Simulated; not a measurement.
# Collinear magnetic orders of EuMg2Sb2

Does EuMg2Sb2 prefer parallel or opposed moments?

Program: an electronic-structure code. Level of theory: PBE with U = 6 eV on Eu f; plane-wave spin-polarised DFT, collinear, PAW, self-consistent single point; PAW set soft_1. Results are calculated unless marked as measured.

**What experiment says.**

“A-type antiferromagnetic order in semiconducting EuMg2Sb2 single crystals” (2022, arxiv:2204.05261) reports for EuMg2Sb2, trigonal CaAl2Si2-type, by isothermal magnetization up to 5.5 T (flux-grown single crystal, 1.8 K): moment (saturation moment per Eu, both field directions) 7 ± 0.5 μB [field-induced saturation moment above the critical fields, not the zero-field ordered …].

Most raw output is cut from this account.

### 1. Starting point

The structure is trigonal, space group P-3m1 (No. 164). Conventional cell: a = 4.695 Å, b = 4.695 Å, c = 7.724 Å, α = 90.00°, β = 90.00°, γ = 120.00°. Eu has 6 Sb at 3.34 Å nearest. Nearest to Mg lie 4 Sb at 2.86 to 2.92 Å. Nearest to Sb lie 4 Mg at 2.86 to 2.92 Å and 3 Eu at 3.34 Å. Farther neighbours are not listed.

As a file:

```cif
data_structure
_symmetry_space_group_name_H-M 'P-3m1'
_symmetry_Int_Tables_number 164
_cell_length_a 4.6950
_cell_length_b 4.6950
_cell_length_c 7.7240
_cell_angle_alpha 90.000
_cell_angle_beta 90.000
_cell_angle_gamma 120.000
_cell_volume 147.45
loop_
_atom_site_label
_atom_site_type_symbol
_atom_site_symmetry_multiplicity
_atom_site_Wyckoff_symbol
_atom_site_fract_x
_atom_site_fract_y
_atom_site_fract_z
_atom_site_occupancy
Eu1 Eu 1 a 0.00000 0.00000 0.00000 1
Mg1 Mg 2 d 0.33333 0.66667 0.63080 1
Sb1 Sb 2 d 0.66667 0.33333 0.74710 1
```

### 2. Run 1 (ferro +)

The first start has every moment pointing the same way.

The input, input.yaml:

```yaml
crystal:
  lattice:
    - [4.695, 0.0, 0.0]
    - [-2.3475, 4.0659892708, 0.0]
    - [0.0, 0.0, 7.724]
  atoms:
    - { symbol: Eu, position: [0.0, 0.0, 0.0], spin: 7.0 }
    - { symbol: Mg, position: [0.3333333333, 0.6666666667, 0.6308] }
    - { symbol: Mg, position: [0.6666666667, 0.3333333333, 0.3692] }
    - { symbol: Sb, position: [0.6666666667, 0.3333333333, 0.7471] }
    - { symbol: Sb, position: [0.3333333333, 0.6666666667, 0.2529] }
magnetization:
  spin_polarized: true
kpoints:
  mp_grid: { grid: [8, 8, 4] }
hamiltonian:
  xc: pbe
  hubbard:
    sites: [{ species: Eu, l: f, u_eff: 6.0 }]
    projectors: ortho-atomic
  pseudopotentials: { kind: paw, paw: { folder: soft_1 } }
scf:
  occupations: { method: fermi_dirac, width: 0.05 }
  lower_state_search: "off"
checkpoint:
  write: ground.run
  compress: false
  write_wavefunctions: false
  write_every: 100000
```

On the command line:

```console
$ dft run input.yaml --threads 4 --pin off --max-ram 8192MiB --backend cpu --events-out ev --progress --plain --runs-dir out
```

Wall time 17 s (4 threads of Intel Xeon Platinum 8259CL at 2.50GHz (Skylake/Cascade Lake), shared host); peak memory 0.79 GiB; 48 s of CPU time.

Site moment by atom:

```tsv
atom	site moment (μB)
Eu1	6.95
Mg2	-0.01
Mg3	-0.01
Sb4	-0.02
Sb5	-0.02
```

The run ends ferromagnetic, with moments up to 6.95 μB.

### 3. Order 2, typed as antiferro q=(0,1/2,0) +−

Wavevectors q are in fractions of the reciprocal vectors of the first cell as typed.

Now an order with opposed moments, at the same cutoff and smearing.

The cell is doubled to 10 atoms to hold this order.

input.yaml, the sections that differ from step 2:

```yaml
crystal:
  lattice:
    - [4.695, 0.0, 0.0]
    - [-4.695, 8.1319785416, 0.0]
    - [0.0, 0.0, 7.724]
  atoms:
    - { symbol: Eu, position: [0.0, 0.0, 0.0], spin: 7.0 }
    - { symbol: Eu, position: [0.0, 0.5, 0.0], spin: -7.0 }
    - { symbol: Mg, position: [0.3333333333, 0.3333333334, 0.6308] }
    - { symbol: Mg, position: [0.3333333333, 0.8333333333, 0.6308] }
    - { symbol: Mg, position: [0.6666666667, 0.1666666666, 0.3692] }
    - { symbol: Mg, position: [0.6666666667, 0.6666666666, 0.3692] }
    - { symbol: Sb, position: [0.6666666667, 0.1666666666, 0.7471] }
    - { symbol: Sb, position: [0.6666666667, 0.6666666666, 0.7471] }
    - { symbol: Sb, position: [0.3333333333, 0.3333333334, 0.2529] }
    - { symbol: Sb, position: [0.3333333333, 0.8333333333, 0.2529] }
kpoints:
  mp_grid: { grid: [8, 4, 4] }
# magnetization, hamiltonian, scf, checkpoint: as in step 2
```

It took 64 s on 4 threads; peak memory 2.3 GiB.

Site moment by atom:

```tsv
atom	site moment (μB)
Eu1	6.95
Eu2	-6.95
Mg3	0.00
Mg4	0.00
Mg5	0.00
Mg6	0.00
Sb7	0.00
Sb8	0.00
Sb9	0.00
Sb10	0.00
```

The run ends antiferromagnetic, with moments up to 6.95 μB.

### 4. Energies of the orders

Lowest of the starts tried; no proof of the ground state. Ranking, by row:

```tsv
typed order	final state	order kept	energy over the lowest (meV an atom)	energy (meV a magnetic atom)	largest moment (μB)	net moment (μB a cell)	atoms
ferro +	ferromagnetic	yes	0	0	6.95	7	5
antiferro q=(0,1/2,0) +-	antiferromagnetic	yes	0.029	0.144	6.953	0	10
```

### 5. What came out

```json
{
  "lowest state found": "ferromagnetic (typed ferro +)",
  "largest site moment in that state": "6.95 μB",
  "net moment a cell in that state": "7 μB",
  "next state": "antiferromagnetic, 0.144 meV a magnetic atom higher"
}
```

What this shows: Of the runs that finished, the ferromagnetic state from the start «ferro +» lies lowest, with moments up to 6.95 μB, 0.14 meV a magnetic atom below the next, an antiferromagnetic state. The two lowest states lie so close that the mesh, the functional or spin–orbit coupling could swap them. The moments on Eu change by no more than 1 % between the orders, so they keep their size.

**Limits.** Only the starts of this study were tried; further patterns, canted and longer-period orders are not in the ranking. Computed site moments are spin alone, and a bulk measurement is set against the net moment of the parallel state; measured ones hold the orbital part as well. The cell is a database entry; whether it is the phase that this substance takes at low temperature was not checked, so the results belong to this structure alone. The program's own search for lower states was off in the run that this rests on. The 4f shell is half filled, so it carries no orbital moment to first order.

Comparison with the measured values:

```
                                     quantity  measured  PBE with U = 6 eV on Eu f
moment (net of the parallel state, a Eu) (μB)         7              7.00 (+0.0 %)
```

Measured values from arxiv:2204.05261 (2022).

**Verdict.** The moment matches within 0.05 %. No cell relaxation is part of this session.

[Logs and program files are shortened in this print: banners, set-up blocks, solver, clock and traceback lines can be left out without a mark of their own.]

[Logs are printed without paths, hosts, clocks, repeated set-up lines and the standing remarks that a program may print on its own settings, such as how far it seeks lower states.]

[Hosts, paths, dates, database ids (printed as entryN), source tags and the programs' standing remarks are cut or masked in the printed files.]

[Where a cell is said to come from a database of computed structures, the database is the Materials Project.]
